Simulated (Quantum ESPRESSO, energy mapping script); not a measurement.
# NaFeO2: exchange couplings from total energies

Aim: the exchange couplings of NaFeO2 from the energies of a few collinear orders, and the ordering temperature that they give.

Main program and level: Quantum ESPRESSO 7.5; PBE with U = 4.5 eV on Fe d, ortho-atomic projectors; plane waves, U on orthogonalised atomic orbitals unless named otherwise, collinear spin, no spin–orbit coupling.

The database entry behind the starting cell differs from later determinations by our own check (an axis about 1.0 % short against later determinations), so it need not match the best structure at ambient conditions.

## 1. Starting point

Symmetry: R-3m, No. 166, trigonal system. The conventional cell has a = 3.019 Å, b = 3.019 Å, c = 15.934 Å, α = 90.00°, β = 90.00°, γ = 120.00°. Na has 6 O at 2.49 Å nearest. Nearest to Fe lie 6 O at 1.95 Å. Nearest to O lie 3 Fe at 1.95 Å and 3 Na at 2.49 Å. Farther neighbours and most contacts between anions are not listed.

As a file:

```cif
data_structure
_symmetry_space_group_name_H-M 'P 1'
_symmetry_Int_Tables_number 1
_cell_length_a 5.5900
_cell_length_b 5.5900
_cell_length_c 5.5900
_cell_angle_alpha 31.330
_cell_angle_beta 31.330
_cell_angle_gamma 31.330
_cell_volume 41.92
loop_
_atom_site_label
_atom_site_type_symbol
_atom_site_fract_x
_atom_site_fract_y
_atom_site_fract_z
_atom_site_occupancy
Na1 Na 0.00000 0.00000 0.00000 1
Fe2 Fe 0.50000 0.50000 0.50000 1
O3 O 0.77800 0.77800 0.77800 1
O4 O 0.22200 0.22200 0.22200 1
```

The U corrects the self-interaction that lets semilocal functionals spread d and f electrons too far. Its value here is typed, not computed. These runs use Quantum ESPRESSO.

## 2. Parallel start in cell A (8 atoms)

Each cell gets its own parallel run on the same mesh, so that most of the mesh error cancels in the differences.

The potential files are GBRV's for PBE; pw.x takes the functional from them. The tables below number the atoms in the order of the source structure, while pw.in lists the atoms with a U first.

pw.in

```
&control
  calculation = 'scf'
  prefix = 'pw'
  outdir = './tmp/'
  pseudo_dir = './pseudo/'
  verbosity = 'low'
/
&system
  ibrav = 0
  nat = 8
  ntyp = 3
  ecutwfc = 45
  ecutrho = 360
  nbnd = 55
  occupations = 'smearing'
  smearing = 'fd'
  degauss = 0.00367493
  nspin = 2
  starting_magnetization(1) = 0.2500
/
&electrons
  conv_thr = 2.0e-08
  electron_maxstep = 120
  mixing_beta = 0.3
  mixing_mode = 'plain'
/
ATOMIC_SPECIES
  Fe 55.8450 Fe.upf
  Na 22.9898 Na.upf
  O 15.9990 O.upf
CELL_PARAMETERS angstrom
  -1.50936887 2.61430357 0.00000000
  -4.52810662 -2.61430357 0.00000000
  1.50936887 0.87143452 5.31135646
ATOMIC_POSITIONS crystal
  Fe 0.50000000 0.00000000 0.50000000
  Fe 0.00000000 0.50000000 0.50000000
  Na 0.50000000 0.50000000 0.00000000
  Na 0.00000000 0.00000000 0.00000000
  O 0.50000000 0.27800000 0.33400000
  O 0.00000000 0.77800000 0.33400000
  O 0.50000000 0.72200000 0.66600000
  O 0.00000000 0.22200000 0.66600000
K_POINTS automatic
  7 4 4 0 0 0
HUBBARD {ortho-atomic}
U Fe-3d 4.5
```

Run with:

```console
$ OMP_NUM_THREADS=1 mpirun -n 4 pw.x -nk 4 -in pw.in > pw.out
```

Output:

```text
Program PWSCF v.7.5 starts
[...]
unit-cell volume          =     565.7355 (a.u.)^3
     number of atoms/cell      =            8
[...]
number of electrons       =        74.00
     number of Kohn-Sham states=           55
     kinetic-energy cutoff     =      45.0000  Ry
     charge density cutoff     =     360.0000  Ry
     scf convergence threshold =      2.0E-08
[...]
Exchange-correlation= SLA  PW   PBE  PBE
[...]
Hubbard projectors: ortho-atomic
     Hubbard parameters of DFT+U (Dudarev formulation) in eV:
[...]
atomic species   magnetization
[...]
4 Sym. Ops., with inversion, found
[...]
number of k points=    40  Fermi-Dirac smearing, width (Ry)=  0.0037
[...]
Number of occupied Hubbard levels =   10.0000
     Atomic wfc used for Hubbard projectors are orthogonalized
[...]
iteration #  1     ecut=    45.00 Ry     beta= 0.30
[...]
Number of occupied Hubbard levels =   10.6650
     total energy              =    -820.11520069 Ry
     estimated scf accuracy    <       2.19571283 Ry
     total magnetization       =    10.00 Bohr mag/cell
     absolute magnetization    =    10.00 Bohr mag/cell
     iteration #  2     ecut=    45.00 Ry     beta= 0.30
[...]
total energy              =    -820.42952380 Ry
     estimated scf accuracy    <       0.24589247 Ry
     total magnetization       =    10.00 Bohr mag/cell
     absolute magnetization    =    10.00 Bohr mag/cell
     iteration #  3     ecut=    45.00 Ry     beta= 0.30
[...]
total energy              =    -820.44842474 Ry
     estimated scf accuracy    <       0.06665279 Ry
     total magnetization       =    10.00 Bohr mag/cell
     absolute magnetization    =    10.00 Bohr mag/cell
     iteration #  4     ecut=    45.00 Ry     beta= 0.30
[...]
total energy              =    -820.45787909 Ry
     estimated scf accuracy    <       0.01737473 Ry
     total magnetization       =    10.00 Bohr mag/cell
     absolute magnetization    =    10.00 Bohr mag/cell
     iteration #  5     ecut=    45.00 Ry     beta= 0.30
[...]
total energy              =    -820.45973751 Ry
     estimated scf accuracy    <       0.00161944 Ry
     total magnetization       =    10.00 Bohr mag/cell
     absolute magnetization    =    10.00 Bohr mag/cell
     iteration #  6     ecut=    45.00 Ry     beta= 0.30
[...]
total energy              =    -820.46001190 Ry
     estimated scf accuracy    <       0.00044344 Ry
     total magnetization       =    10.00 Bohr mag/cell
     absolute magnetization    =    10.00 Bohr mag/cell
     iteration #  7     ecut=    45.00 Ry     beta= 0.30
[...]
total energy              =    -820.46012171 Ry
     estimated scf accuracy    <       0.00004488 Ry
     total magnetization       =    10.00 Bohr mag/cell
     absolute magnetization    =    10.00 Bohr mag/cell
     iteration #  8     ecut=    45.00 Ry     beta= 0.30
[...]
total energy              =    -820.46014302 Ry
     estimated scf accuracy    <       0.00000497 Ry
     total magnetization       =    10.00 Bohr mag/cell
     absolute magnetization    =    10.00 Bohr mag/cell
     iteration #  9     ecut=    45.00 Ry     beta= 0.30
[...]
total energy              =    -820.46014548 Ry
     estimated scf accuracy    <       0.00000108 Ry
     total magnetization       =    10.00 Bohr mag/cell
     absolute magnetization    =    10.00 Bohr mag/cell
     iteration # 10     ecut=    45.00 Ry     beta= 0.30
[...]
total energy              =    -820.46014620 Ry
     estimated scf accuracy    <       0.00000006 Ry
     total magnetization       =    10.00 Bohr mag/cell
     absolute magnetization    =    10.00 Bohr mag/cell
     iteration # 11     ecut=    45.00 Ry     beta= 0.30
[...]
Magnetic moment per site  (integrated on atomic sphere of radius R)
     atom   1 (R=0.267)  charge= 12.9231  magn=  3.9387
     atom   2 (R=0.267)  charge= 12.9231  magn=  3.9387
     atom   3 (R=0.340)  charge=  8.0511  magn=  0.0088
     atom   4 (R=0.340)  charge=  8.0511  magn=  0.0088
     atom   5 (R=0.267)  charge=  5.4674  magn=  0.2923
     atom   6 (R=0.267)  charge=  5.4674  magn=  0.2923
     atom   7 (R=0.267)  charge=  5.4674  magn=  0.2923
     atom   8 (R=0.267)  charge=  5.4674  magn=  0.2923
     End of self-consistent calculation
     =================== HUBBARD OCCUPATIONS ===================
     ------------------------ ATOM    1 ------------------------
     Tr[ns(  1)] (up, down, total) =   4.97825  0.72672  5.70497
     Atomic magnetic moment for atom   1 =   4.25152
     SPIN  1
     eigenvalues:
       0.994  0.995  0.995  0.997  0.997
     eigenvectors (columns):
      -1.000 -0.000 -0.000 -0.000 -0.000
       0.000 -0.411 -0.237  0.763  0.438
       0.000 -0.238  0.411  0.438 -0.763
[...]
-0.000 -0.000  0.176 -0.096 -0.000
      -0.000 -0.000 -0.096  0.152 -0.000
      -0.000 -0.096 -0.000 -0.000  0.152
     Number of occupied Hubbard levels =   11.4099
 ------ SPIN UP ------------
          k = 0.0000 0.0000 0.0000 (  2881 PWs)   bands (ev):
   -81.7720 -81.7678 -47.8555 -47.8489 -47.7081 -47.6714 -47.6601 -47.6599
   -41.7273 -41.7058 -13.8135 -13.6509 -13.6340 -13.5872 -13.5872 -13.5824
    -9.9328  -8.4908  -8.3217  -7.6467   0.9759   1.1347   1.1347   1.3494
     1.7426   2.6134   2.8502   2.8503   3.2591   3.6344   4.3150   5.1448
     5.9713   6.2667   7.1748   7.5144   7.7416   7.7416   8.9735   9.7454
     9.7504   9.7504  12.2915  15.7940  16.7487  17.4812  18.7525  19.3138
    21.0498  23.1676  23.4033  25.0331  25.0701  25.0701  25.6929
          k = 0.0000 0.0000 0.1421 (  2860 PWs)   bands (ev):
   -81.7720 -81.7678 -47.8555 -47.8489 -47.7080 -47.6714 -47.6601 -47.6599
   -41.7273 -41.7058 -13.8142 -13.6605 -13.6341 -13.5872 -13.5872 -13.5822
    -9.8751  -8.4781  -8.3369  -7.7139   1.0046   1.1365   1.1365   1.4466
     1.7435   2.6010   2.8509   2.8511   3.2592   3.6246   4.3554   5.2027
[...]
20.7969  23.0487  23.5635  24.9807  24.9807  25.3715  25.8863
          k =-0.0000 0.0000-0.2842 (  2858 PWs)   bands (ev):
[...]
20.4774  23.1041  24.3539  24.9102  24.9103  25.5921  26.1093
          k =-0.1250-0.0722 0.0474 (  2866 PWs)   bands (ev):
[...]
20.9929  22.3686  23.6868  24.1328  24.2571  25.4465  25.8598
          k =-0.1250-0.0722 0.1895 (  2893 PWs)   bands (ev):
[...]
20.7993  22.7339  23.6462  24.2030  24.3432  25.3686  26.8252
          k =-0.1250-0.0722-0.2368 (  2875 PWs)   bands (ev):
[...]
20.5862  23.0652  23.4641  23.9104  24.7496  25.4620  26.1671
          k =-0.1250-0.0722-0.0947 (  2869 PWs)   bands (ev):
[...]
20.7929  22.5667  23.5461  23.5517  24.4299  25.5724  25.9926
          k = 0.2500 0.1443-0.0947 (  2878 PWs)   bands (ev):
[...]
21.5791  21.5791  22.4547  22.4547  25.6014  25.6015  26.0028
          k = 0.2500 0.1443 0.0474 (  2876 PWs)   bands (ev):
[...]
21.2577  21.4763  22.4975  23.1446  24.8851  25.4949  26.1273
          k = 0.2500 0.1443-0.3789 (  2880 PWs)   bands (ev):
[...]
21.3101  21.3101  23.5159  23.5159  24.0719  24.0719  26.4354
          k =-0.0714 0.1237 0.0000 (  2874 PWs)   bands (ev):
[...]
k =-0.0714 0.1237 0.1421 (  2870 PWs)   bands (ev):
[...]
[... cut ...]
[...]
k = 0.1786 0.2681-0.0947 (  2880 PWs)   bands (ev):
[...]
k = 0.1786 0.2681 0.0474 (  2877 PWs)   bands (ev):
[...]
k = 0.1786 0.2681-0.3789 (  2872 PWs)   bands (ev):
[...]
k =-0.1429 0.2474 0.0000 (  2894 PWs)   bands (ev):
[...]
k =-0.1429 0.2474 0.1421 (  2901 PWs)   bands (ev):
[...]
k =-0.1429 0.2474-0.2842 (  2894 PWs)   bands (ev):
[...]
k =-0.2679 0.1753 0.0474 (  2886 PWs)   bands (ev):
[...]
k =-0.2679 0.1753 0.1895 (  2878 PWs)   bands (ev):
[...]
k =-0.2679 0.1753-0.2368 (  2896 PWs)   bands (ev):
[...]
k =-0.2679 0.1753-0.0947 (  2897 PWs)   bands (ev):
[...]
k = 0.1071 0.3918-0.0947 (  2878 PWs)   bands (ev):
[...]
k = 0.1071 0.3918 0.0474 (  2884 PWs)   bands (ev):
[...]
k = 0.1071 0.3918-0.3789 (  2874 PWs)   bands (ev):
[...]
k =-0.2143 0.3712 0.0000 (  2888 PWs)   bands (ev):
[...]
k =-0.2143 0.3712 0.1421 (  2895 PWs)   bands (ev):
[...]
k =-0.2143 0.3712-0.2842 (  2892 PWs)   bands (ev):
[...]
k =-0.3393 0.2990 0.0474 (  2895 PWs)   bands (ev):
[...]
k =-0.3393 0.2990 0.1895 (  2886 PWs)   bands (ev):
[...]
k =-0.3393 0.2990-0.2368 (  2886 PWs)   bands (ev):
[...]
21.6223  21.8964  23.2477  23.2572  24.2659  24.3482  25.6569
          k =-0.3393 0.2990-0.0947 (  2894 PWs)   bands (ev):
[...]
21.6328  21.9601  23.3272  23.4396  24.1592  24.5400  25.4449
          k = 0.0357 0.5155-0.0947 (  2890 PWs)   bands (ev):
[...]
21.6990  21.6990  23.9739  23.9739  24.8654  24.8654  25.9686
          k = 0.0357 0.5155 0.0474 (  2881 PWs)   bands (ev):
[...]
21.5741  21.6074  23.8982  23.9199  24.1331  24.4265  25.9982
          k = 0.0357 0.5155-0.3789 (  2900 PWs)   bands (ev):
[...]
-41.6997 -41.6997 -13.7972 -13.7972 -13.6278 -13.6278 -13.5765 -13.5765
    -7.8775  -7.8775  -7.5372  -7.5372   3.5358   3.5358   4.8264   4.8264
     6.0541   6.0542   6.5617   6.5617   6.9363   6.9363   7.7782   7.7782
    11.4108  11.4108  12.1388  12.1389  12.1829  12.1829  13.2597  13.2597
    13.7994  13.7994  15.9555  15.9555  18.1895  18.1895  20.4915  20.4915
    21.5004  21.5004  23.7001  23.7001  24.4809  24.4809  25.8595
     the Fermi energy is    10.5828 ev
!    total energy              =    -820.46014667 Ry
     estimated scf accuracy    <       0.00000002 Ry
     smearing contrib. (-TS)   =      -0.00000000 Ry
     internal energy E=F+TS    =    -820.46014666 Ry
     The total energy is F=E-TS. E is the sum of the following terms:
     one-electron contribution =    -525.35985327 Ry
     hartree contribution      =     296.79095099 Ry
     xc contribution           =    -117.18498649 Ry
     ewald contribution        =    -474.90424148 Ry
     Hubbard energy            =       0.19798359 Ry
     total magnetization       =    10.00 Bohr mag/cell
     absolute magnetization    =    10.00 Bohr mag/cell
     convergence has been achieved in  11 iterations
=------------------------------------------------------------------------------=
   JOB DONE.
=------------------------------------------------------------------------------=
```

It took 76 s on 4 MPI ranks of Arm Neoverse V1, shared host; peak memory 0.7 GiB.

Spin moment in the sphere by atom:

| atom | spin moment in the sphere (μB) |
| --- | --- |
| Na1 | 0.01 |
| Na2 | 0.01 |
| Fe3 | 3.94 |
| Fe4 | 3.94 |
| O5 | 0.29 |
| O6 | 0.29 |
| O7 | 0.29 |
| O8 | 0.29 |

The run ends ferromagnetic.

## 3. Order 2: compensated +−, cell A of 8 atoms

This order reverses 4 of the 6 neighbours at 3.02 Å and 4 of the 6 neighbours at 5.59 Å, counted for an average magnetic atom.

Changes to pw.in since step 2:

```diff
@@ -10,6 +10,6 @@
   nat = 8
-  ntyp = 3
+  ntyp = 4
   ecutwfc = 45
   ecutrho = 360
-  nbnd = 55
+  nbnd = 50
   occupations = 'smearing'
@@ -19,2 +19,3 @@
   starting_magnetization(1) = 0.2500
+  starting_magnetization(2) = -0.2500
 /
@@ -27,3 +28,4 @@
 ATOMIC_SPECIES
-  Fe 55.8450 Fe.upf
+  Fe1 55.8450 Fe.upf
+  Fe2 55.8450 Fe.upf
   Na 22.9898 Na.upf
@@ -35,4 +37,4 @@
 ATOMIC_POSITIONS crystal
-  Fe 0.50000000 0.00000000 0.50000000
-  Fe 0.00000000 0.50000000 0.50000000
+  Fe1 0.50000000 0.00000000 0.50000000
+  Fe2 0.00000000 0.50000000 0.50000000
   Na 0.50000000 0.50000000 0.00000000
@@ -46,2 +48,3 @@
 HUBBARD {ortho-atomic}
-U Fe-3d 4.5
+U Fe1-3d 4.5
+U Fe2-3d 4.5
```

Output:

```text
[banner, memory and clock lines left out]
Program PWSCF v.7.5 starts
[...]
unit-cell volume          =     565.7355 (a.u.)^3
     number of atoms/cell      =            8
[...]
number of electrons       =        74.00
     number of Kohn-Sham states=           50
     kinetic-energy cutoff     =      45.0000  Ry
     charge density cutoff     =     360.0000  Ry
     scf convergence threshold =      2.0E-08
[...]
Exchange-correlation= SLA  PW   PBE  PBE
[...]
Hubbard projectors: ortho-atomic
     Hubbard parameters of DFT+U (Dudarev formulation) in eV:
[...]
atomic species   magnetization
[...]
4 Sym. Ops., with inversion, found
[...]
number of k points=    40  Fermi-Dirac smearing, width (Ry)=  0.0037
[...]
Number of occupied Hubbard levels =   10.0000
     Atomic wfc used for Hubbard projectors are orthogonalized
[...]
iteration #  1     ecut=    45.00 Ry     beta= 0.30
[...]
Number of occupied Hubbard levels =   10.7010
     total energy              =    -820.12518604 Ry
     estimated scf accuracy    <       2.17531983 Ry
     total magnetization       =    -0.00 Bohr mag/cell
     absolute magnetization    =     9.38 Bohr mag/cell
     iteration #  2     ecut=    45.00 Ry     beta= 0.30
[...]
total energy              =    -820.43800350 Ry
     estimated scf accuracy    <       0.28006318 Ry
     total magnetization       =    -0.00 Bohr mag/cell
     absolute magnetization    =     8.58 Bohr mag/cell
     iteration #  3     ecut=    45.00 Ry     beta= 0.30
[...]
total energy              =    -820.46183575 Ry
     estimated scf accuracy    <       0.07037647 Ry
     total magnetization       =     0.00 Bohr mag/cell
     absolute magnetization    =     8.93 Bohr mag/cell
[...]
total energy              =    -820.47352043 Ry
[...]
iteration # 11     ecut=    45.00 Ry     beta= 0.30
[...]
total energy              =    -820.47352082 Ry
     estimated scf accuracy    <       0.00000009 Ry
     total magnetization       =    -0.00 Bohr mag/cell
     absolute magnetization    =     8.98 Bohr mag/cell
     iteration # 12     ecut=    45.00 Ry     beta= 0.30
[...]
Magnetic moment per site  (integrated on atomic sphere of radius R)
     atom   1 (R=0.267)  charge= 12.9317  magn=  3.8879
     atom   2 (R=0.267)  charge= 12.9317  magn= -3.8879
     atom   3 (R=0.340)  charge=  8.0508  magn=  0.0097
[...]
-9.6812  -8.0946  -8.0919  -7.4104   1.5260   1.6739   2.0187   2.2874
[...]
21.2424  23.5467
          k = 0.0000 0.0000 0.1421 (  2860 PWs)   bands (ev):
[...]
21.1658  23.4890
          k =-0.0000 0.0000-0.2842 (  2858 PWs)   bands (ev):
[...]
21.0930  23.5058
          k =-0.1250-0.0722 0.0474 (  2866 PWs)   bands (ev):
[...]
k =-0.1250-0.0722 0.1895 (  2893 PWs)   bands (ev):
[...]
k =-0.1250-0.0722-0.2368 (  2875 PWs)   bands (ev):
[...]
k =-0.1250-0.0722-0.0947 (  2869 PWs)   bands (ev):
[...]
k = 0.2500 0.1443-0.0947 (  2878 PWs)   bands (ev):
[...]
k = 0.2500 0.1443 0.0474 (  2876 PWs)   bands (ev):
[...]
k = 0.2500 0.1443-0.3789 (  2880 PWs)   bands (ev):
[...]
k =-0.0714 0.1237 0.0000 (  2874 PWs)   bands (ev):
[...]
[... cut ...]
[...]
k =-0.1964 0.0515-0.2368 (  2888 PWs)   bands (ev):
[...]
k =-0.1964 0.0515-0.0947 (  2870 PWs)   bands (ev):
[...]
k = 0.1786 0.2681-0.0947 (  2880 PWs)   bands (ev):
[...]
k = 0.1786 0.2681 0.0474 (  2877 PWs)   bands (ev):
[...]
k =-0.1429 0.2474 0.0000 (  2894 PWs)   bands (ev):
[...]
k =-0.1429 0.2474 0.1421 (  2901 PWs)   bands (ev):
[...]
k = 0.1071 0.3918 0.0474 (  2884 PWs)   bands (ev):
[...]
k =-0.3393 0.2990 0.0474 (  2895 PWs)   bands (ev):
[...]
k =-0.3393 0.2990 0.1895 (  2886 PWs)   bands (ev):
[...]
k =-0.3393 0.2990-0.2368 (  2886 PWs)   bands (ev):
[...]
k =-0.3393 0.2990-0.0947 (  2894 PWs)   bands (ev):
[...]
k = 0.0357 0.5155-0.0947 (  2890 PWs)   bands (ev):
[...]
k = 0.0357 0.5155 0.0474 (  2881 PWs)   bands (ev):
[...]
21.0878  21.3216
          k = 0.0357 0.5155-0.3789 (  2900 PWs)   bands (ev):
[...]
7.1186   7.4272   7.5409   8.7040   9.4115  11.7320  12.0823  12.3249
    13.2487  13.5863  15.7364  15.8016  17.8541  18.0887  19.6561  20.1803
    21.2201  21.2812
     the Fermi energy is    10.6547 ev
!    total energy              =    -820.47352105 Ry
     estimated scf accuracy    <       0.00000002 Ry
     smearing contrib. (-TS)   =      -0.00000000 Ry
     internal energy E=F+TS    =    -820.47352105 Ry
     The total energy is F=E-TS. E is the sum of the following terms:
     one-electron contribution =    -525.53971805 Ry
     hartree contribution      =     296.90215857 Ry
     xc contribution           =    -117.14339175 Ry
     ewald contribution        =    -474.90424148 Ry
     Hubbard energy            =       0.21167165 Ry
     total magnetization       =    -0.00 Bohr mag/cell
     absolute magnetization    =     8.98 Bohr mag/cell
     convergence has been achieved in  12 iterations
```

Wall time 75 s (4 MPI ranks); peak memory 0.7 GiB.

Spin moment in the sphere by atom:

| atom | spin moment in the sphere (μB) |
| --- | --- |
| Na1 | 0.01 |
| Na2 | -0.01 |
| Fe3 | 3.89 |
| Fe4 | -3.89 |
| O5 | -0.08 |
| O6 | 0.08 |
| O7 | -0.08 |
| O8 | 0.08 |

The run ends antiferromagnetic, 90.98 meV a magnetic atom below the parallel order of its cell.

## 4. Run 3 (parallel; cell B, 8 atoms)

A new cell needs its own zero of energy.

This run holds the same structure in another cell (α 108.2 → 99.0°, β 90.0 → 105.7°).

pw.in

```
&control
  calculation = 'scf'
  prefix = 'pw'
  outdir = './tmp/'
  pseudo_dir = './pseudo/'
  verbosity = 'low'
/
&system
  ibrav = 0
  nat = 8
  ntyp = 3
  ecutwfc = 45
  ecutrho = 360
  nbnd = 55
  occupations = 'smearing'
  smearing = 'fd'
  degauss = 0.00367493
  nspin = 2
  starting_magnetization(1) = 0.2500
/
&electrons
  conv_thr = 2.0e-08
  electron_maxstep = 120
  mixing_beta = 0.3
  mixing_mode = 'plain'
/
ATOMIC_SPECIES
  Fe 55.8450 Fe.upf
  Na 22.9898 Na.upf
  O 15.9990 O.upf
CELL_PARAMETERS angstrom
  -3.01873774 0.00000000 0.00000000
  0.00000000 5.22860715 0.00000000
  1.50936887 -0.87143452 -5.31135646
ATOMIC_POSITIONS crystal
  Fe 0.25000000 0.75000000 0.50000000
  Fe 0.75000000 0.25000000 0.50000000
  Na 0.00000000 0.00000000 0.00000000
  Na 0.50000000 0.50000000 0.00000000
  O 0.83300000 0.61100000 0.66600000
  O 0.33300000 0.11100000 0.66600000
  O 0.66700000 0.88900000 0.33400000
  O 0.16700000 0.38900000 0.33400000
K_POINTS automatic
  7 4 7 0 0 0
HUBBARD {ortho-atomic}
U Fe-3d 4.5
```

Output:

```text
[banner, memory and clock lines left out]
Program PWSCF v.7.5 starts
[...]
unit-cell volume          =     565.7355 (a.u.)^3
     number of atoms/cell      =            8
[...]
number of electrons       =        74.00
     number of Kohn-Sham states=           55
     kinetic-energy cutoff     =      45.0000  Ry
     charge density cutoff     =     360.0000  Ry
[...]
The total energy is F=E-TS. E is the sum of the following terms:
     one-electron contribution =    -525.35919749 Ry
     hartree contribution      =     296.79017891 Ry
     xc contribution           =    -117.18486883 Ry
     ewald contribution        =    -474.90424145 Ry
     Hubbard energy            =       0.19798368 Ry
     total magnetization       =    10.00 Bohr mag/cell
     absolute magnetization    =    10.00 Bohr mag/cell
     convergence has been achieved in  11 iterations
[key lines of the parts left out:]
!    total energy              =    -820.46014518 Ry
the Fermi energy is    10.5830 ev
```

Run time: 1.9 min. Hardware: 4 MPI ranks; peak memory 0.95 GiB; 7.5 min of CPU time.

The run ends ferromagnetic. For each magnetic atom its energy differs from the parallel run of the first cell by 0.01 meV, an error that one common reference would have brought in.

[end of part 1 of 2]

[Logs and program files are shortened in this print: banners, set-up blocks, solver, clock and traceback lines can be left out without a mark of their own.]

[Logs are printed without paths, hosts, clocks, repeated set-up lines and the standing remarks that a program may print on its own settings, such as how far it seeks lower states.]

[Hosts, paths, dates, database ids (printed as entryN), source tags and the programs' standing remarks are cut or masked in the printed files.]

[Where a cell is said to come from a database of computed structures, the database is the Materials Project.]
